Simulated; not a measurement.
# Charge state −2 of V_Sr-S_Cl in SrCl2 (Fm-3m)

How does the lattice of SrCl2 (Fm-3m) respond to V_Sr-S_Cl at charge −2, and which states lie at the filling edge? The model is a cell of 54 host atoms with 1 site emptied and S put on another atom's site.

Program: an electronic-structure code. Level of theory: plane-wave PAW DFT, PBEsol; relaxation and single points of a defect supercell at fixed charge in a uniform background. Results are calculated unless marked as measured.

## Step 1: Starting point

The cell holds 53 atoms: 17 Sr, 35 Cl and 1 S. Cell: a = 9.769 Å, b = 14.653 Å, c = 14.653 Å, α = 60.0°, β = 60.0°, γ = 60.0°. It derives from SrCl2 (space group Fm-3m). Nearest the centre at fractional (0.438, 0.292, 0.625): S5 at 1.50 Å, Cl36 at 2.86 Å, Cl42 at 2.86 Å, Cl18 at 2.86 Å, Cl8 at 3.76 Å, Sr34 at 3.76 Å, Cl32 at 3.76 Å, Sr40 at 3.76 Å. The cell carries charge −2.

The host's dielectric constants go in as inputs: 3.02 for the electrons alone, 7.80 with the ions, from a response run on this crystal (DFPT, PBEsol) at that run's own cell.

The cell's shortest repeat is 9.8 Å.

The run is spin-polarised, with the moment locked to 1 μB.

## Step 2: Geometry, PBEsol

Random displacements of about 0.05 Å break the site symmetry at the start, so that the relaxation can reach a distorted minimum if there is one. Forces are taken at one point at (¼, ¼, ¼). The cell holds 2 electrons more than the neutral one, with a uniform background that keeps it neutral on the whole. The electron count is odd, so at least one spin is unpaired; this run locks the moment at 1 μB.

The input, qm2_M1.relax/input.yaml:

```yaml
crystal:
  lattice:
    - [0.0, 6.90765922, 6.90765922]
    - [10.36148883, 0.0, 10.36148883]
    - [10.36148883, 10.36148883, 0.0]
  atoms:
    - { symbol: Sr, position: [0.0, 0.0, 0.0] }
    - { symbol: Cl, position: [0.375, 0.25, 0.25] }
    - { symbol: Cl, position: [0.125, 0.08333333, 0.08333333] }
    - { symbol: Sr, position: [0.0, 0.0, 0.33333333] }
    - { symbol: S, position: [0.375, 0.25, 0.58333333] }
    - { symbol: Cl, position: [0.125, 0.08333333, 0.41666667] }
    - { symbol: Sr, position: [0.0, 0.0, 0.66666667] }
    - { symbol: Cl, position: [0.375, 0.25, 0.91666667] }
    - { symbol: Cl, position: [0.125, 0.08333333, 0.75] }
    - { symbol: Sr, position: [0.0, 0.33333333, 0.0] }
    - { symbol: Cl, position: [0.375, 0.58333333, 0.25] }
    - { symbol: Cl, position: [0.125, 0.41666667, 0.08333333] }
    - { symbol: Sr, position: [0.0, 0.33333333, 0.33333333] }
    - { symbol: Cl, position: [0.375, 0.58333333, 0.58333333] }
    - { symbol: Cl, position: [0.125, 0.41666667, 0.41666667] }
    - { symbol: Sr, position: [0.0, 0.33333333, 0.66666667] }
    - { symbol: Cl, position: [0.375, 0.58333333, 0.91666667] }
    - { symbol: Cl, position: [0.125, 0.41666667, 0.75] }
    - { symbol: Sr, position: [0.0, 0.66666667, 0.0] }
    - { symbol: Cl, position: [0.375, 0.91666667, 0.25] }
    - { symbol: Cl, position: [0.125, 0.75, 0.08333333] }
    - { symbol: Sr, position: [0.0, 0.66666667, 0.33333333] }
    - { symbol: Cl, position: [0.375, 0.91666667, 0.58333333] }
    - { symbol: Cl, position: [0.125, 0.75, 0.41666667] }
    - { symbol: Sr, position: [0.0, 0.66666667, 0.66666667] }
    - { symbol: Cl, position: [0.375, 0.91666667, 0.91666667] }
    - { symbol: Cl, position: [0.125, 0.75, 0.75] }
    - { symbol: Sr, position: [0.5, 0.0, 0.0] }
    - { symbol: Cl, position: [0.875, 0.25, 0.25] }
    - { symbol: Cl, position: [0.625, 0.08333333, 0.08333333] }
    - { symbol: Sr, position: [0.5, 0.0, 0.33333333] }
    - { symbol: Cl, position: [0.875, 0.25, 0.58333333] }
    - { symbol: Cl, position: [0.625, 0.08333333, 0.41666667] }
    - { symbol: Sr, position: [0.5, 0.0, 0.66666667] }
    - { symbol: Cl, position: [0.875, 0.25, 0.91666667] }
    - { symbol: Cl, position: [0.625, 0.08333333, 0.75] }
    - { symbol: Sr, position: [0.5, 0.33333333, 0.0] }
    - { symbol: Cl, position: [0.875, 0.58333333, 0.25] }
    - { symbol: Cl, position: [0.625, 0.41666667, 0.08333333] }
    - { symbol: Sr, position: [0.5, 0.33333333, 0.33333333] }
    - { symbol: Cl, position: [0.875, 0.58333333, 0.58333333] }
    - { symbol: Cl, position: [0.625, 0.41666667, 0.41666667] }
    - { symbol: Cl, position: [0.875, 0.58333333, 0.91666667] }
    - { symbol: Cl, position: [0.625, 0.41666667, 0.75] }
    - { symbol: Sr, position: [0.5, 0.66666667, 0.0] }
    - { symbol: Cl, position: [0.875, 0.91666667, 0.25] }
    - { symbol: Cl, position: [0.625, 0.75, 0.08333333] }
    - { symbol: Sr, position: [0.5, 0.66666667, 0.33333333] }
    - { symbol: Cl, position: [0.875, 0.91666667, 0.58333333] }
    - { symbol: Cl, position: [0.625, 0.75, 0.41666667] }
    - { symbol: Sr, position: [0.5, 0.66666667, 0.66666667] }
    - { symbol: Cl, position: [0.875, 0.91666667, 0.91666667] }
    - { symbol: Cl, position: [0.625, 0.75, 0.75] }
  host:
    repeats: [2, 3, 3]
    atoms:
      - { symbol: Sr, position: [0.0, 0.0, 0.0] }
      - { symbol: Cl, position: [0.75, 0.75, 0.75] }
      - { symbol: Cl, position: [0.25, 0.25, 0.25] }
total_charge: -2
basis:
  ecutwfc: 420
  xc_grid: 2
hamiltonian:
  xc: pbesol
kpoints:
  mp_grid: { grid: [1, 1, 1], shift: [0.25, 0.25, 0.25] }
magnetization:
  spin_polarized: true
  initial_magnetization: 1
  spin_locking: { lock_magnetization: hard }
scf:
  occupations: { method: fixed }
  max_iter: 80
output:
  forces: true
  charged_corrections:
    epsilon: 3.02
    static_epsilon: 7.8
    defect_position: [0.4375, 0.291667, 0.625]
relax:
  f_tol: 0.02
  max_steps: 80
  random_displacement: { amplitude: 0.05, seed: 4150 }
checkpoint:
  write: "../qm2_M1.relax.run"
  compress: false
  write_wavefunctions: true
  write_every: 100000
```

Command:

```sh
$ dft run input.yaml --threads 4 --pin off --max-ram 14131MiB --backend cpu --events-out ev --progress --plain --runs-dir out
```

Numbers of over 12 decimals in the logs are rounded to 6 here.

The program printed:

```text
[... repeated set-up lines and file paths are left out, and long positions are rounded to six places ...]
Engine: dft, x86_64-unknown-linux-gnu
Pseudopotentials: kind: paw
Pseudopotential: Sr, paw, valence charge 10, recommended cutoff 420 eV (normal), Sr.paw
Pseudopotential: Cl, paw, valence charge 7, recommended cutoff 420 eV (normal), Cl.paw
Pseudopotential: S, paw, valence charge 6, recommended cutoff 420 eV (normal), S.paw
Functional definition: PBEsol
  exchange = pbesol_x
  correlation = pbesol_c
Crystal: 53 atoms, lattice volume = 1483.219 Å³
Basis set: ecut = 420 eV, 29085 PW (Γ), exchange–correlation on 144×200×200 points (8 copies of the dense FFT grid, shifted against one another)
Bands: 265, of which v1, the nominal top of the filled ones, is band 212 counted from 1 (211 counted from 0)
Symmetry: 1 space group operations
k-points: 1
Non-local potential: Sr, projectors of the file, l = 0: 3, l = 1: 2, l = 2: 2
Non-local potential: Cl, projectors of the file, l = 0: 2, l = 1: 2, l = 2: 2
Non-local potential: S, projectors of the file, l = 0: 2, l = 1: 2, l = 2: 2
PAW form: soft (Blöchl's): semilocal exchange-correlation on the pseudo side does not see the compensation charge
PAW frozen core: Sr, regenerated for the run's functional, and the local potential with it (the file was generated under x = pbe(κ = 0.804, μ = 0.219515), c = pbe(β = 0.066725))
PAW frozen core: Cl, regenerated for the run's functional, and the local potential with it (the file was generated under x = pbe(κ = 0.804, μ = 0.219515), c = pbe(β = 0.066725))
PAW frozen core: S, regenerated for the run's functional, and the local potential with it (the file was generated under x = pbe(κ = 0.804, μ = 0.219515), c = pbe(β = 0.066725))
PAW one-centre angular grid: Sr, 110 points (default); XC on 64 Gauss nodes
PAW one-centre angular grid: Cl, 110 points (default); XC on 64 Gauss nodes
PAW one-centre angular grid: S, 110 points (default); XC on 64 Gauss nodes
Initial density: superposition of atomic densities (chi_scale 0.1, normalization cell, long waves kept (reshape's long-wave potential 0.28 eV rms))
Starting moments: Σ|m| = 1 μB on 53 of 53 sites
Initial wavefunctions: pseudopotential atomic-orbital guess
Functional: x = pbesol(κ = 0.804, μ = 0.123457), c = pbesol(β = 0.046)
SCF iter   1: F=—  HF=-97519.884132 eV  |F-HF|=—  |Δ(HF+E_count)|=         —  Δρ=2.37e-2 (↑2.24e-2 ↓2.37e-2)  dr2=7.06e1  dr2_m=8.36e-2  M=1.000 μB ∫|m|=1.029 μB  β_m=0.30  ethr=3.10e-3  ⟨swp⟩=12.0  Hψ=2156  notcnv=0  defer=102
preconditioner: auto → Resta (q_TF=auto, 2.214 Å⁻¹)  ε∞=3.8  [insulator: Δε(μ)=0.205 eV  Ē_g=9.804 eV  n_scr=280 (ndim 8)  ℏωp=16.3 eV  f_vac=0.020  ε∞_Penn≈3.8]
spin=Collinear: Resta preconditioning applied to the charge; magnetization (m = ρ↑ − ρ↓) channel mixes plain (no charge-response kernel on spin).
SCF iter   2: F=—  HF=-97504.903157 eV  |F-HF|=—  |Δ(HF+E_count)|=    1.50e1  Δρ=1.39e-2 (↑1.33e-2 ↓1.39e-2)  dr2=2.30e1  dr2_m=1.58e-1  M=1.000 μB ∫|m|=1.129 μB  β_m=0.47  ethr=3.10e-3  ⟨swp⟩=6.0  Hψ=1042  notcnv=0  defer=101
SCF iter   3: F=—  HF=-97497.096537 eV  |F-HF|=—  |Δ(HF+E_count)|=    7.81e0  Δρ=4.84e-3 (↑4.60e-3 ↓4.84e-3)  dr2=3.13e0  dr2_m=2.54e-2  M=1.000 μB ∫|m|=1.076 μB  β_m=0.54  ethr=3.10e-3  ⟨swp⟩=4.5  Hψ=1003  notcnv=0  defer=98
SCF iter   4: F=—  HF=-97496.273218 eV  |F-HF|=—  |Δ(HF+E_count)|=   8.23e-1  Δρ=2.48e-3 (↑2.43e-3 ↓2.48e-3)  dr2=5.68e-1  dr2_m=3.25e-3  M=1.000 μB ∫|m|=1.101 μB  β_m=0.77  ethr=7.41e-4  ⟨swp⟩=4.0  Hψ=1228  notcnv=0  defer=103
SCF iter   5: F=—  HF=-97496.261400 eV  |F-HF|=—  |Δ(HF+E_count)|=   1.18e-2  Δρ=5.06e-4 (↑4.99e-4 ↓5.06e-4)  dr2=3.30e-2  dr2_m=4.45e-5  M=1.000 μB ∫|m|=1.087 μB  β_m=0.86  ethr=1.34e-4  ⟨swp⟩=3.0  Hψ=801  notcnv=0  defer=103
SCF iter   6: F=—  HF=-97496.294042 eV  |F-HF|=—  |Δ(HF+E_count)|=   3.26e-2  Δρ=2.17e-4 (↑2.02e-4 ↓2.17e-4)  dr2=4.40e-3  dr2_m=1.33e-5  M=1.000 μB ∫|m|=1.085 μB  β_m=0.93  ethr=7.81e-6  ⟨swp⟩=6.0  Hψ=758  notcnv=0  defer=103
SCF iter   7: F=—  HF=-97496.303962 eV  |F-HF|=—  |Δ(HF+E_count)|=   9.92e-3  Δρ=6.80e-5 (↑6.80e-5 ↓6.61e-5)  dr2=4.70e-4  dr2_m=9.67e-7  M=1.000 μB ∫|m|=1.084 μB  β_m=0.95  ethr=1.04e-6  ⟨swp⟩=3.0  Hψ=768  notcnv=0  defer=103
SCF iter   8: F=—  HF=-97496.305427 eV  |F-HF|=—  |Δ(HF+E_count)|=   1.47e-3  Δρ=1.66e-5 (↑1.58e-5 ↓1.66e-5)  dr2=2.15e-5  dr2_m=2.30e-7  M=1.000 μB ∫|m|=1.084 μB  β_m=0.97  ethr=1.11e-7  ⟨swp⟩=3.0  Hψ=733  notcnv=0  defer=103
SCF iter   9: F=—  HF=-97496.305552 eV  |F-HF|=—  |Δ(HF+E_count)|=   1.25e-4  Δρ=6.29e-6 (↑4.80e-6 ↓6.29e-6)  dr2=2.67e-6  dr2_m=5.66e-8  M=1.000 μB ∫|m|=1.084 μB  β_m=0.94  ethr=2.36e-9  ⟨swp⟩=5.0  Hψ=1782  notcnv=0
SCF iter  10: F=-97496.305556 eV  HF=-97496.305555 eV  |F-HF|=1.21e-7  |Δ(HF+E_count)|=   3.17e-6  Δρ=1.98e-6 (↑1.98e-6 ↓1.86e-6)  dr2=3.42e-7  dr2_m=3.18e-9  M=1.000 μB ∫|m|=1.084 μB  ethr=6.32e-10  ⟨swp⟩=2.0  Hψ=1478  notcnv=0
SCF 1 converged in 10 iterations: F = -97496.305556 eV  dr2 = 3.42e-7
  greatest PAW one-centre occupation: 0.986 electrons in one spin orbital (limit 2), on the Sr atom at site 33 (counted from 0), in its partial waves of l = 0
relax step   1: F+E_penalty+E_count = -97496.30555551 eV  Δ(F+E_penalty+E_count) = +0.000e0 eV  max|allowed force component| = 7.028e-1 eV/Å  Δτ_max = 0.0000 Å  (10 SCF iters, dr2 threshold 1.00e-5 eV, accepted)
[... the SCF cycles and remarks between the steps are left out from here to the last step ...]
relax step   2: F+E_penalty+E_count = -97496.88973570 eV  Δ(F+E_penalty+E_count) = -5.842e-1 eV  max|allowed force component| = 4.764e-1 eV/Å  Δτ_max = 0.1974 Å  (8 SCF iters, dr2 threshold 3.09e-5 eV, accepted)
relax step   3: F+E_penalty+E_count = -97497.15684683 eV  Δ(F+E_penalty+E_count) = -2.671e-1 eV  max|allowed force component| = 6.483e-2 eV/Å  Δτ_max = 0.0879 Å  (6 SCF iters, dr2 threshold 1.42e-5 eV, accepted)
relax step   4: F+E_penalty+E_count = -97497.16823231 eV  Δ(F+E_penalty+E_count) = -1.139e-2 eV  max|allowed force component| = 2.615e-2 eV/Å  Δτ_max = 0.0373 Å  (7 SCF iters, accepted)
relax step   5: F+E_penalty+E_count = -97497.17031112 eV  Δ(F+E_penalty+E_count) = -2.079e-3 eV  max|allowed force component| = 3.034e-2 eV/Å  Δτ_max = 0.0215 Å  (7 SCF iters, accepted)
SCF iter   1: F=—  HF=-97497.170902 eV  |F-HF|=—  |Δ(HF+E_count)|=         —  Δρ=1.36e-4 (↑1.25e-4 ↓1.36e-4)  dr2=1.42e-3  dr2_m=1.72e-5  M=1.000 μB ∫|m|=1.081 μB  β_m=0.30  ethr=1.93e-6  ⟨swp⟩=5.5  Hψ=1181  notcnv=0  defer=103
SCF iter   2: F=—  HF=-97497.170689 eV  |F-HF|=—  |Δ(HF+E_count)|=   2.13e-4  Δρ=8.98e-5 (↑8.14e-5 ↓8.98e-5)  dr2=5.47e-4  dr2_m=8.78e-6  M=1.000 μB ∫|m|=1.081 μB  β_m=0.54  ethr=3.37e-7  ⟨swp⟩=2.0  Hψ=859  notcnv=0  defer=102
SCF iter   3: F=—  HF=-97497.170560 eV  |F-HF|=—  |Δ(HF+E_count)|=   1.29e-4  Δρ=1.84e-5 (↑1.70e-5 ↓1.84e-5)  dr2=1.15e-5  dr2_m=4.72e-7  M=1.000 μB ∫|m|=1.081 μB  β_m=0.71  ethr=1.29e-7  ⟨swp⟩=3.0  Hψ=808  notcnv=0  defer=101
SCF iter   4: F=—  HF=-97497.170830 eV  |F-HF|=—  |Δ(HF+E_count)|=   2.70e-4  Δρ=3.48e-6 (↑3.09e-6 ↓3.48e-6)  dr2=7.22e-7  dr2_m=3.39e-8  M=1.000 μB ∫|m|=1.081 μB  β_m=0.72  ethr=2.73e-9  ⟨swp⟩=2.0  Hψ=829  notcnv=0  defer=98
iter 5 did not close the SCF: its close was put off for a magnetic moment that had not settled (scf_convergence_deferred on its scf_iter line)
SCF iter   5: F=-97497.170831 eV  HF=-97497.170830 eV  |F-HF|=6.45e-8  |Δ(HF+E_count)|=   2.81e-7  Δρ=1.53e-6 (↑1.14e-6 ↓1.53e-6)  dr2=8.96e-8  dr2_m=7.72e-9  M=1.000 μB ∫|m|=1.081 μB  β_m=0.86  ethr=2.36e-11  ⟨swp⟩=5.0  Hψ=1681  notcnv=0
iter 6 did not close the SCF: its close was put off for a magnetic moment that had not settled (scf_convergence_deferred on its scf_iter line)
SCF iter   6: F=-97497.170831 eV  HF=-97497.170831 eV  |F-HF|=5.60e-9  |Δ(HF+E_count)|=   8.29e-8  Δρ=4.63e-7 (↑2.61e-7 ↓4.63e-7)  dr2=7.36e-9  dr2_m=8.94e-10  M=1.000 μB ∫|m|=1.081 μB  β_m=0.93  ethr=2.12e-11  ⟨swp⟩=2.0  Hψ=1660  notcnv=0
SCF iter   7: F=-97497.170831 eV  HF=-97497.170831 eV  |F-HF|=4.37e-10  |Δ(HF+E_count)|=   7.74e-9  Δρ=1.43e-7 (↑9.45e-8 ↓1.43e-7)  dr2=9.58e-10  dr2_m=7.99e-11  M=1.000 μB ∫|m|=1.081 μB  ethr=1.74e-12  ⟨swp⟩=1.0  Hψ=1284  notcnv=0
SCF 6 converged in 7 iterations: F = -97497.170831 eV  dr2 = 9.58e-10
relax step   6: F+E_penalty+E_count = -97497.17083055 eV  Δ(F+E_penalty+E_count) = -5.194e-4 eV  max|allowed force component| = 5.413e-3 eV/Å  Δτ_max = 0.0127 Å  (7 SCF iters, accepted)
NSCF: frozen V_eff on 1 k-points
the band table was solved once a step of the walk had ended and its energy, with any forces and stress, was formed, with the checks that follow a solve (2787 applications of the Hamiltonian). They found nothing against the state; [...]
SCF converged after 7 iterations
Stability checked in part: among states of this total moment the steps that led to this state did not find it unstable. No probe was made; neither looks for a lower state of another moment (fixed_total_moment; see scf.lower_state_search)
Magnetization: 1.0000 μB (212.0000 up, 211.0000 down)
Absolute magnetization: 1.0793 μB (∫|ρ↑−ρ↓|, with the PAW one-centre terms)
Spin contamination: 0.0033 ħ² per cell (⟨S²⟩ above its minimum at these occupations)
Per-site moments (μB) at R_I (Å): [(0.000522452, 1.207383), (5.949541378659289e-5, 1.231298), (2.1989882599582336e-5, 1.220845), [... 50 left out ...]
Free energy (F): -97497.170831 eV
Harris-Foulkes:  -97497.170831 eV  (|F-HF|=4.37e-10)
Internal energy: -97497.170831 eV  (E = F + TS)
E sigma→0 (E₀):  -97497.170831 eV
Fermi energy:    4.044273 (↑ 3.781381, ↓ 4.044273) eV
--- Per-component energies (eV) ---
  E_band       = -2545.964610
  E_kinetic    = 9949.554356
  E_local      = -21177.441929  (includes V_loc(G=0)·N_el)
  E_nonlocal   = 4501.639828
  E_hartree    = 5964.837882
  E_xc         = -6758.972934
  E_vxc        = -7127.756831  (∫ρ·V_xc dr)
  E_paw        = -68006.362845  (= ΣΔE_a)
  E_vpaw       = -621.639265  (= ΣTr[D̂ρ^β])
  E_aug_tail   = 0.003266  (compensation charges beyond the density's cutoff)
  E_ewald      = -21975.519435
  E_core_change = 5.090979  (= ΣΔE_core)
  E_smearing   = -0.000000  (= −TS)
  E_closure    = -0.000000  (closes the sum)
  E_deformation_potential = -23.036969  (in the stress; not in F)
  Σ components = -97497.170831   (vs F -97497.170831, Δ=0.00e0)
--- Forces (eV/Å), atoms counted from 1 ---
  atom   1  Sr     0.00128796     0.00246354    -0.00138198
  atom   2  Cl     0.00032864     0.00095649    -0.00056851
  [... 2 atoms left out ...]
  atom   5  S     -0.00541388     0.00418064     0.00382986
  [... 2 atoms left out ...]
  atom   8  Cl    -0.00003297     0.00018084     0.00092973
  [... 5 atoms left out ...]
  atom  14  Cl    -0.00000921     0.00100065     0.00036267
  [... 1 atom left out ...]
  atom  16  Sr     0.00456831    -0.00330076    -0.00308564
  [... 1 atom left out ...]
  atom  18  Cl    -0.00195100    -0.00155585    -0.00164106
  [... 13 atoms left out ...]
  atom  32  Cl    -0.00049447     0.00071218     0.00056039
  [... 1 atom left out ...]
  atom  34  Sr     0.00117612     0.00017113    -0.00063348
  [... 1 atom left out ...]
  atom  36  Cl    -0.00074377    -0.00229525     0.00085777
  [... 3 atoms left out ...]
  atom  40  Sr     0.00136986    -0.00091200     0.00051668
  [... 1 atom left out ...]
  atom  42  Cl    -0.00052695     0.00074396    -0.00209619
  [... 11 atoms left out ...]
  max |Σ_I F_I| component: 2.54e-5 eV/Å
--- Charged-cell corrections in eV (Makov–Payne, q = -2.000 e, ε = 7.800) ---
  F (periodic)     = -97497.170831  (uncorrected; the corrections below are reported, never added to it)
  E_corr1          = +0.907918  (monopole, q²α_M/2εL)
  F Makov-Payne    = -97496.262913  (F + E_corr1; no measured alignment; for a localised charge, not one spread in a band: unchecked)
  no potential alignment in this run, which stands beside a crystal: run the host's input off dft write-host-input, and read the two finished runs by dft place-levels (neither reads a slab, a wire or a sheet, whose cell leaves a vacuum)
--- Band table (eV) ---
  k-point 0 ↑: bands = ["-29.8193", "-29.8055", "-29.7972", "-29.7705", [... 257 left out ...] "10.3510", "10.4261", "10.4328", "10.4502"]
  k-point 0 ↓: bands = ["-29.8193", "-29.8055", "-29.7969", "-29.7705", [... 257 left out ...] "10.3572", "10.4303", "10.4352", "10.4557"]
--- Relaxed structure (6 steps of the walk, 6 accepted, 0 SCFs on fresh bases) ---
  F+E_penalty+E_count = -97497.17083055 eV   max|allowed force component| = 5.413e-3 eV/Å
  atoms:
    - { symbol: Sr, position: [8.982022666768506e-5, -0.001450, 0.000860] }
    - { symbol: Cl, position: [0.374339, 0.249704, 0.250477] }
    [... 2 atoms left out ...]
    - { symbol: S, position: [0.366267, 0.245573, 0.579638] }
    [... 2 atoms left out ...]
    - { symbol: Cl, position: [0.368018, 0.245517, 0.931009] }
    [... 5 atoms left out ...]
    - { symbol: Cl, position: [0.368020, 0.596932, 0.579583] }
    [... 1 atom left out ...]
    - { symbol: Sr, position: [-0.004429, 0.335194, 0.669272] }
    [... 1 atom left out ...]
    - { symbol: Cl, position: [0.105914, 0.420462, 0.754526] }
    [... 13 atoms left out ...]
    - { symbol: Cl, position: [0.897677, 0.245440, 0.579512] }
    [... 1 atom left out ...]
    - { symbol: Sr, position: [0.503268, 0.000962, 0.668670] }
    [... 1 atom left out ...]
    - { symbol: Cl, position: [0.630606, 0.072180, 0.753798] }
    [... 3 atoms left out ...]
    - { symbol: Sr, position: [0.503279, 0.334582, 0.335035] }
    [... 1 atom left out ...]
    - { symbol: Cl, position: [0.630616, 0.419717, 0.406245] }
    [... 11 atoms left out ...]
```

It took 2 min on 4 threads of Intel Xeon Platinum 8488C (Sapphire Rapids), shared host; peak memory 4.2 GiB; 8 min of CPU time.

Step by step:

```tsv
step	energy less that of the first step (eV)	largest force component (eV/Å)
1	0.0000	0.7028
2	-0.5842	0.4764
3	-0.8513	0.0648
4	-0.8627	0.0262
5	-0.8648	0.0303
6	-0.8653	0.0054
```

The atoms that moved most (Å, from the sites as typed, ahead of the random displacement, the mean shift of all atoms taken out):

```tsv
atom	dx	dy	dz	length
Cl44	0.138	0.100	0.100	0.198
Cl32	-0.089	0.114	0.114	0.184
S5	-0.086	-0.102	-0.102	0.168
Cl8	0.100	0.097	-0.090	0.166
Cl14	0.100	-0.090	0.097	0.166
Cl18	0.084	-0.088	-0.088	0.150
Cl42	-0.078	-0.072	0.075	0.130
Cl36	-0.078	0.075	-0.072	0.130
```

The largest force component ends at 0.0054 eV/Å, within the tolerance of 0.02 eV/Å. The energy fell by 0.87 eV, counted from the randomly displaced start.

The atoms nearest to the centre after the run:

```tsv
atom	distance (Å)
S5	1.662
Cl42	2.972
Cl36	2.981
Cl18	2.996
Sr40	3.723
Sr34	3.730
Sr16	3.785
Cl14	3.918
Cl8	3.925
Cl32	3.940
```

(Continued in part 2 of 2.)

[Logs are printed without paths, hosts, clocks, repeated set-up lines and the standing remarks that a program may print on its own settings, such as how far it seeks lower states.]

[Hosts, paths, dates, database ids (printed as entryN), source tags and the programs' standing remarks are cut or masked in the printed files.]

[A defect's name tells the site on which it was built; relaxed atoms can leave that site.]

[For some hosts the program warned that the k-mesh of the response run may be too coarse for force constants and the static dielectric constant; such warnings are not shown here.]
